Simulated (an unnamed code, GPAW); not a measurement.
# Polarisability and absorbance of two-dimensional Ga2SeS (model structure), part 2 of 2

A sheet has no bulk dielectric constant, so the results for Ga2SeS (model structure) are given per area. The structure is a model built here, which may or may not match a known phase. The cell is first relaxed with the unnamed code.

GPAW 26.7.0; DFT, PBE, plane-wave PAW (GPAW data sets), scalar-relativistic, RPA, optical limit.

So far: The starting structure; Relaxation.

## Step 3: Ground state

First the ground state: is it a metal or has it a gap?

This step: DFT, PBE, plane-wave PAW (GPAW data sets), scalar-relativistic, ground state (GPAW 26.7.0).

The cell differs from the one that the last finished run ended in (c 33.025 → 20.745 Å).

Contents of gs.py:

```python
from ase import Atoms
from ase.dft.bandgap import bandgap
from gpaw import GPAW, PW, FermiDirac

atoms = Atoms(['Se', 'Ga', 'Ga', 'S'],
              cell=[[3.722175888718, -0.000000002972, 0.000000000000],
                    [1.861087946933, 3.223498875498, 0.000000000000],
                    [0.000000000000, 0.000000000000, 20.744871160000]],
              scaled_positions=[[0.666666666667, 0.666666666667, 0.386144436000],
                                [1.000000000000, 1.000000000000, 0.444594312800],
                                [1.000000000000, 1.000000000000, 0.563685269900],
                                [0.666666666667, 0.666666666667, 0.613855564000]],
              pbc=[True, True, False])
atoms.calc = GPAW(mode=PW(450), xc='PBE', kpts={'size': (7, 7, 1), 'gamma': True},
                  occupations=FermiDirac(0.05), maxiter=150, txt='gs.txt')
print('energy (eV)', atoms.get_potential_energy())
print('Fermi level (eV)', atoms.calc.get_fermi_level())
print('valence electrons', atoms.calc.get_number_of_electrons())
print('gap (eV)', bandgap(atoms.calc, output=None)[0])
print('direct gap (eV)', bandgap(atoms.calc, direct=True, output=None)[0])
atoms.calc.write('gs.gpw')
```

Launch:

```bash
$ OMP_NUM_THREADS=1 python gs.py
```

Numbers of over 12 decimals in the logs are rounded to 6 here.

Output:

```text
__  _  _
 | _ |_)|_||  |
 |__||  | ||/\| - 26.7.0

Versions:
  Python: 3.12.14
  ASE:    3.29.0
  Numpy:  2.5.5
  Scipy:  1.18.1
  Libxc:  7.0.0

Input parameters:
  mode=PW(ecut=450.000000),
  kpts=MonkhorstPack(size=(7, 7, 1), gamma=True),
  maxiter=150,
  occupations=Occupations(name='fermi-dirac', width=0.05, fixmagmom=False),
  xc=XC(name='PBE')

Diagonalizing LCAO Hamiltonian
Converting LCAO to pw mode

       S
            Ga

            Ga

       Se

Atoms  # Å, Bohr magnetons
|   | symbol |        x |        y |         z |    initial magnetic moments |
| 0 |     Se | 3.722176 | 2.148999 |  8.010517 | ( 0.0000,  0.0000,  0.0000) |
| 1 |     Ga | 5.583264 | 3.223499 |  9.223052 | ( 0.0000,  0.0000,  0.0000) |
| 2 |     Ga | 5.583264 | 3.223499 | 11.693578 | ( 0.0000,  0.0000,  0.0000) |
| 3 |      S | 3.722176 | 2.148999 | 12.734355 | ( 0.0000,  0.0000,  0.0000) |

Unit cell  # Å
| periodic |        x |         y |         z |   lengths |    angles |
|      yes | 3.722176 | -0.000000 |  0.000000 |  3.722176 | 90.000000 |
|      yes | 1.861088 |  3.223499 |  0.000000 |  3.722176 | 90.000000 |
|       no | 0.000000 |  0.000000 | 20.744871 | 20.744871 | 60.000000 |

Number of symmetries: 6
Symmetry operations  # r_c * U_cc + t_c -> r_c
|   | kind |            matrix            |
| 0 |  E   |  1, 0, 0,  0, 1, 0,  0, 0, 1 |
| 1 |  σ   |  1,-1, 0,  0,-1, 0,  0, 0, 1 |
| 2 |  σ   |  0, 1, 0,  1, 0, 0,  0, 0, 1 |
| 3 |  C3  |  0,-1, 0,  1,-1, 0,  0, 0, 1 |
| 4 |  C3  | -1, 1, 0, -1, 0, 0,  0, 0, 1 |
| 5 |  σ   | -1, 0, 0, -1, 1, 0,  0, 0, 1 |

BZ-sampling:
  Number of BZ points: 49
  Number of IBZ points: 8

  Monkhorst-Pack size: [7, 7, 1]
  Monkhorst-Pack shift: [0, 0, 0]

K-points  # in reciprocal-cell coordinates
|   |                                coordinates |     weight |
| 0 | (  0.00000000,   0.00000000,   0.00000000) | 0.02040816 |
| 1 | (  0.14285714,   0.14285714,   0.00000000) | 0.12244898 |
| 2 | (  0.28571429,   0.14285714,   0.00000000) | 0.12244898 |
| 3 | (  0.28571429,   0.28571429,   0.00000000) | 0.12244898 |
| 4 | (  0.42857143,  -0.28571429,   0.00000000) | 0.12244898 |
| 5 | (  0.42857143,  -0.14285714,   0.00000000) | 0.12244898 |
| 6 | (  0.42857143,   0.28571429,   0.00000000) | 0.24489796 |
| 7 | (  0.42857143,   0.42857143,   0.00000000) | 0.12244898 |

Plane wave coefficients: 5433
Cutoff: 450.000000 eV

Spin-components: 1 (collinear spins)
Bands:           15
Projectors:      20
Spin-degeneracy: 2
Datatype:        complex128

Parallelization:
  kpt:    1
  domain: 1
  band:   1

Density:
  Valence electrons: 18.0
  Components: 1
  Grid points: [ 20  20 105]
  Charge: 0.0  # |e|

Potential:
  Grid points: [ 20  20 105]

species:
  Se:
    name:    Selenium
    id:
    Z:       34.0
    valence: 6
    core:    28
    charge:  0.0  # [|e|]
    compensation charges:
      type: gauss
      rc: 0.27  # [Å]
      lmax: 2
    cutoffs:
      filter: 1.77  # [Å]
      core: 2.67  # [Å]
    projectors
    | kind |    occ | energy [eV] | rcut [Å] |
    |   4s |  2.000 |     -17.277 |    0.847 |
    |   4p |  4.000 |      -6.512 |    1.005 |
    |    s |        |       9.935 |    0.847 |
    |    p |        |      20.699 |    1.005 |
    |    d |        |       0.000 |    0.847 |

    Using partial waves for Se as LCAO basis

  Ga:
    name:    Gallium
    id:
    Z:       31.0
    valence: 3
    core:    28
    charge:  0.0  # [|e|]
    compensation charges:
      type: gauss
      rc: 0.37  # [Å]
      lmax: 2
    cutoffs:
      filter: 2.06  # [Å]
      core: 4.17  # [Å]
    projectors
    | kind |    occ | energy [eV] | rcut [Å] |
    |   4s |  2.000 |      -8.945 |    1.164 |
    |   4p |  1.000 |      -2.580 |    1.164 |
    |    s |        |      18.266 |    1.164 |
    |    p |        |      24.631 |    1.164 |
    |    d |        |       0.000 |    1.164 |

    Using partial waves for Ga as LCAO basis

  S:
    name:    Sulfur
    id:
    Z:       16.0
    valence: 6
    core:    10
    charge:  0.0  # [|e|]
    compensation charges:
      type: gauss
      rc: 0.24  # [Å]
      lmax: 2
    cutoffs:
      filter: 1.77  # [Å]
      core: 1.66  # [Å]
    projectors
    | kind |    occ | energy [eV] | rcut [Å] |
    |   3s |  2.000 |     -17.254 |    0.974 |
    |   3p |  4.000 |      -7.008 |    0.979 |
    |    s |        |       9.957 |    0.974 |
    |    p |        |      20.203 |    0.979 |
    |    d |        |       0.000 |    0.900 |

    Using partial waves for S as LCAO basis

Reference energy: -182730.495086  # eV

eigensolver:
  PPCG
  Converge bands: occupied
  niter=2

density mixing:
  MSR1-Mixer
  Pratt-step length: 0.05
  Maximum mixing coefficient: 0.75
  Old densities: 10
  SVD Regularization: 0.005
  Good broyden scale: 1.0
  Trust region scale: 1.0
  Backstep threshold: 4.0
  History deletion threshold: 6.0
  Fourier metric: weight=20.0, sigma=0.015

occupation numbers:
  Fermi-Dirac:
    width: 0.0500  # eV

poisson solver:
  ecut: 3600.000000  # eV

xc functional:
  name: PBE with 2 nearest neighbor stencil

convergence criteria:
- Maximum [total energy] change in last 3 cyles: 0.0005 eV / valence electron
- Maximum integral of absolute [dens]ity change: 0.0001 electrons / valence electron
- Maximum integral of absolute [eigenst]ate change: 4e-08 eV^2 / valence electron
maximum number of iterations: 150

SCF iterations
|iter     |      energy | eigst |  dens |
|iter:   1||  -16.105065 | -0.37 |       |
|iter:   2||  -16.058642 | -1.86 | -0.94 |
|iter:   3||  -15.911323 | -1.77 | -0.98 |
|iter:   4||  -15.863477 | -2.17 | -1.36 |
|iter:   5||  -15.864905 | -2.95 | -1.73 |
|iter:   6||  -15.846985 | -3.14 | -1.86 |
|iter:   7||  -15.845008 | -3.89 | -2.17 |
|iter:   8||  -15.845036c| -5.08 | -2.89 |
|iter:   9||  -15.845039c| -6.29 | -3.42 |
|iter:  10||  -15.845040c| -7.03 | -3.95 |
|iter:  11||  -15.845040c| -7.67c| -4.76c|

Converged in 11 steps
Energy contributions relative to reference atoms: (reference = -182730.495086)

Energy contributions:
  Kinetic:          34.528962
  Coulomb:         -31.569041
  Zero:              0.055229
  External:          0.000000
  Xc:              -18.860189
  Entropy:          -0.000000
  Spinorbit:         0.000000
  ----------------------------
  Free energy:     -15.845040
  Extrapolated:    -15.845040

dipole moment: (12.106216, -14.967596, -0.025262)  # |e|*Ang

Fermi level: -1.306
Eigenvalues  # (at kpt = [0.000, 0.000, 0.000])
| band index |      eig [eV] | occ [0-2] |
|          0 |       -15.597 |     2.000 |
|          1 |       -15.424 |     2.000 |
|          2 |        -8.287 |     2.000 |
|          3 |        -5.642 |     2.000 |
|          4 |        -3.552 |     2.000 |
|          5 |        -3.552 |     2.000 |
|          6 |        -2.607 |     2.000 |
|          7 |        -2.607 |     2.000 |
|          8 |        -2.474 |     2.000 |
|          9 |        -0.330 |     0.000 |
|         10 |         0.854 |     0.000 |
|         11 |         2.598 |     0.000 |
|         12 |         2.598 |     0.000 |
|         13 |         3.148 |     0.000 |
|         14 |         3.304 |     0.000 |

Gap: 2.032 eV
Transition (v -> c):
  (s=0, k=1, n=8, [0.14, 0.14, 0.00]) -> (s=0, k=0, n=9, [0.00, 0.00, 0.00])
Direct/indirect transitions are different
Direct gap: 2.144 eV
Transition at: (s=0, k=0, n=8, [0.00, 0.00, 0.00])
vacuum-level: 3.658  # V

--- standard output ---
energy (eV) -15.845040
Fermi level (eV) -1.305808
valence electrons 18.0
gap (eV) 2.031782
direct gap (eV) 2.143681
```

This step gave:

| Item | Value |
| --- | --- |
| energy | -15.85 eV |
| Fermi energy | -1.306 eV |
| gap on the k-mesh | 2.032 eV |
| direct gap on the mesh | 2.144 eV |
| electrons | 18 |

There is a gap, 2.03 eV on this mesh (points off the mesh can give less), so no carriers' term is needed.

## Step 4: Bands for the response

The response needs many more empty bands than the density does.

This step: DFT, PBE, plane-wave PAW (GPAW data sets), scalar-relativistic, bands at fixed density (GPAW 26.7.0).

Contents of nscf.py:

```python
from ase.dft.bandgap import bandgap
from gpaw import GPAW, FermiDirac

calc = GPAW('gs.gpw').fixed_density(kpts={'size': (24, 24, 1), 'gamma': True}, nbands=59, convergence={'bands': 53},
                                    occupations=FermiDirac(0.001), txt='nscf.txt')
print('gap (eV)', bandgap(calc, output=None)[0])
print('direct gap (eV)', bandgap(calc, direct=True, output=None)[0])
print('top band over the Fermi level (eV)', min(calc.get_eigenvalues(kpt=k)[52] for k in range(len(calc.get_ibz_k_points()))) - calc.get_fermi_level())
calc.write('full.gpw', mode='all')
```

Launch:

```bash
$ OMP_NUM_THREADS=1 python nscf.py
```

Output:

```text
Diagonalizing LCAO Hamiltonian
Converting LCAO to pw mode
convergence criteria:
- Maximum integral of absolute [eigenst]ate change: 4e-08 eV^2 / valence electron
maximum number of iterations: 150

SCF iterations
|iter     |      energy | eigst |  dens |
|iter:   1||             | +3.69 |       |
|iter:   2||             | +2.31 |       |
|iter:   3||             | +1.31 |       |
|iter:   4||             | +0.08 |       |
|iter:   5||             | -1.01 |       |
|iter:   6||             | -1.87 |       |
|iter:   7||             | -2.65 |       |
|iter:   8||             | -3.42 |       |
|iter:   9||             | -4.15 |       |
|iter:  10||             | -4.90 |       |
|iter:  11||             | -5.62 |       |
|iter:  12||             | -6.34 |       |
|iter:  13||             | -6.90 |       |
|iter:  14||             | -7.30 |       |
|iter:  15||             | -7.71c|       |
SCF steps: 15
  __  _  _
 | _ |_)|_||  |
 |__||  | ||/\| - 26.7.0

Versions:
  Python: 3.12.14
  ASE:    3.29.0
  Numpy:  2.5.5
  Scipy:  1.18.1
  Libxc:  7.0.0

Input parameters:
  mode=PW(ecut=450.000000),
  convergence={'bands': 53},
  gpts=array([ 20,  20, 105]),
  kpts=MonkhorstPack(size=(24, 24, 1), gamma=True),
  maxiter=150,
  nbands=59,
  occupations=Occupations(name='fermi-dirac', width=0.001, fixmagmom=False),
  parallel={},
  xc=XC(name='PBE')

--- standard output ---
gap (eV) 2.026525
direct gap (eV) 2.143681
top band over the Fermi level (eV) 17.814025
```

Numbers from this step:

```
gap on the k-mesh : 2.027 eV
```

## Step 5: Dielectric function, RPA

Transitions between filled and empty bands, summed over the zone, give the optical response, so mesh, band count and broadening shape it.

The induced potential is part of this response.

This step: DFT, PBE, plane-wave PAW (GPAW data sets), scalar-relativistic, RPA, optical limit (GPAW 26.7.0).

Contents of df.py:

```python
from gpaw.response.df import DielectricFunction

df = DielectricFunction('full.gpw', frequencies={'type': 'nonlinear', 'domega0': 0.03, 'omega2': 8},
                        ecut=50,
                        eta=0.2,
                        nbands=53,
                        truncation='2D',
                        txt='df.txt')
for direction in ['x', 'z']:
    df.get_polarizability(xc='RPA', direction=direction, filename=f'df_{direction}.csv')
```

Launch:

```bash
$ OMP_NUM_THREADS=1 python df.py
```

Output:

```text
Using integrator: PointIntegrator
NonLinearFrequencyDescriptor(from 0.000 to 33.644 eV, 410 points)
Nonperiodic BCs:  [False False  True]
Using integrator: PointIntegrator
NonLinearFrequencyDescriptor(from 0.000 to 33.644 eV, 410 points)
Nonperiodic BCs:  [False False  True]

Calculating chi0 body with:
    Ground state adapter containing:
    Number of spins: 1
    Number of kpoints: 576
    Number of irreducible kpoints: 61
    Number of completely occupied states: 9
    Number of partially occupied states: 9

    Linear response parametrization:
    q_c: [0.0, 0.0, 0.0]
    Number of frequency points: 410
    Planewave cutoff: 50.0
    Number of bands: 53
    Number of planewaves: 203
    Broadening (eta): 0.2

Integrating chi0 body.

Symmetries of q_c:
    Direct symmetries (Uq -> q): 6
    Indirect symmetries (TUq -> q): 6
In total 12 allowed symmetries.

61 groups of equivalent kpoints. 89.409722% reduction.

Integral kind: spectral function

Calculating chi0 optical extensions with:
    Ground state adapter containing:
    Number of spins: 1
    Number of kpoints: 576
    Number of irreducible kpoints: 61
    Number of completely occupied states: 9
    Number of partially occupied states: 9

    Linear response parametrization:
    Number of frequency points: 410
    Planewave cutoff: 50.0
    Number of bands: 53
    Number of planewaves: 203
    Broadening (eta): 0.2
Integrating chi0 head and wings.

Symmetries of q_c:
    Direct symmetries (Uq -> q): 6
    Indirect symmetries (TUq -> q): 6
In total 12 allowed symmetries.

61 groups of equivalent kpoints. 89.409722% reduction.

Integral kind: spectral function wings
```

Numbers from this step:

| Property | Result |
| --- | --- |
| static polarisability along x | 3.736 Å |
| strongest absorbance peak | 4.784 eV |
| peak absorbance | 19.52 % |

Values under the direct gap are tails of Lorentzian lines. Absorbance of the free sheet, E ∥ x against photon energy; read off at these points:

photon energy (eV), absorbance of the free sheet, E ∥ x (%) and a bar:
```
     0.00        0.0 
     0.50        0.0 
     1.00        0.0 
     1.50        0.1 
     2.00        0.4 #
     2.50        1.3 ##
     3.00        2.8 ####
     3.50        6.4 ##########
     4.00       12.7 ###################
     4.50       17.5 ###########################
     4.79       19.5 ##############################
     5.00       18.6 #############################
     5.50       16.0 #########################
     6.00       13.8 #####################
     6.50       14.9 #######################
     7.00       14.0 ######################
     7.50       13.1 ####################
     8.00       10.4 ################
     8.50        9.4 ##############
     9.00        8.0 ############
     9.50        7.0 ###########
    10.00        7.4 ###########
    10.50        6.9 ###########
    11.00        5.6 #########
    11.50        5.2 ########
    12.00        5.1 ########
    12.50        4.6 #######
    13.00        3.8 ######
    13.50        3.3 #####
    14.00        3.0 #####
    14.50        2.8 ####
    15.00        2.9 ####
    15.50        2.8 ####
    16.00        2.8 ####
    16.50        2.7 ####
    17.00        2.7 ####
    17.50        2.4 ####
```

Values under the direct gap are tails of Lorentzian lines. The Im polarisability per area by photon energy; read off at these points:

| photon energy (eV) | E ∥ x (Å) | E ∥ z (Å) |
| --- | --- | --- |
| 0.0 | 0 | 0 |
| 1.0 | 0.0754 | 0.00155 |
| 2.0 | 0.289 | 0.00608 |
| 3.0 | 1.51 | 0.0185 |
| 4.0 | 5.76 | 0.0320 |
| 4.7 | 8.04 | 0.0481 |
| 5.0 | 7.30 | 0.0696 |
| 6.0 | 4.20 | 0.0817 |
| 7.0 | 3.69 | 0.0914 |
| 8.0 | 2.29 | 0.104 |
| 9.0 | 1.51 | 0.164 |
| 10.0 | 1.25 | 0.308 |
| 11.0 | 0.847 | 0.218 |
| 12.0 | 0.709 | 0.356 |
| 13.0 | 0.480 | 0.446 |
| 14.0 | 0.343 | 0.649 |
| 15.0 | 0.309 | 0.950 |
| 16.0 | 0.278 | 1.23 |
| 17.0 | 0.259 | 1.43 |

Re polarisability per area against photon energy:

| photon energy (eV) | E ∥ x (Å) | E ∥ z (Å) |
| --- | --- | --- |
| 0.0 | 3.74 | 0.501 |
| 0.5 | 3.78 | 0.502 |
| 1.0 | 3.91 | 0.505 |
| 1.5 | 4.17 | 0.510 |
| 2.0 | 4.63 | 0.519 |
| 2.5 | 5.17 | 0.524 |
| 3.0 | 6.03 | 0.531 |
| 3.5 | 6.49 | 0.540 |
| 4.0 | 6.74 | 0.549 |
| 4.5 | 3.27 | 0.564 |
| 5.0 | 0.457 | 0.581 |
| 5.5 | -1.08 | 0.573 |
| 6.0 | -0.859 | 0.561 |
| 6.5 | -1.01 | 0.573 |
| 7.0 | -1.51 | 0.581 |
| 7.5 | -1.95 | 0.607 |
| 8.0 | -1.95 | 0.634 |
| 8.5 | -1.79 | 0.666 |
| 9.0 | -1.68 | 0.704 |
| 9.5 | -1.42 | 0.719 |
| 10.0 | -1.22 | 0.688 |
| 10.5 | -1.33 | 0.624 |
| 11.0 | -1.28 | 0.698 |
| 11.5 | -1.12 | 0.773 |
| 12.0 | -1.02 | 0.798 |
| 12.5 | -1.07 | 0.801 |
| 13.0 | -0.977 | 0.841 |
| 13.5 | -0.889 | 0.890 |
| 14.0 | -0.805 | 0.857 |
| 14.5 | -0.716 | 0.878 |
| 15.0 | -0.650 | 0.849 |
| 15.5 | -0.615 | 0.681 |
| 16.0 | -0.568 | 0.513 |
| 16.5 | -0.545 | 0.428 |
| 17.0 | -0.517 | 0.215 |
| 17.5 | -0.498 | -0.149 |

The absorbance of the free sheet, E ∥ x has its highest peak at 4.79 eV. 

## Step 6: What came out

```yaml
static_polarisability_along_x: 3.74 Å
strongest_absorbance_peak: 4.78 eV
peak_absorbance: 19.5 %
```

In words: At this level (PBE, RPA) the Ga2SeS sheet has a static in-plane polarisability of 3.74 Å and absorbs 0.7 % of green light at normal incidence. In the base run the highest peak of the absorbance is 19.5 % of normally incident light, at 4.78 eV (E ∥ x, up to 18 eV). On the mesh the gap is 2.03 eV and the least direct gap 2.14 eV, so on this mesh the band edges lie at different points. Excitons and phonon-assisted transitions are missing; PBE gaps are as a rule too small, which pulls the onset down and the polarisability up. The sum runs over mesh points, so small or evenly spaced maxima can still be ripples of the mesh. The curves end at 18 eV, about where the summed bands run out. GPAW gives the polarisability directly, with the Coulomb interaction cut off across the sheet.

[Machine, clock and banner lines and Python warnings are left out of the logs.]

[Logs are printed without paths, hosts, clocks, repeated set-up lines and the standing remarks that a program may print on its own settings, such as how far it seeks lower states.]

[Hosts, paths, dates, database ids (printed as entryN), source tags and the programs' standing remarks are cut or masked in the printed files.]
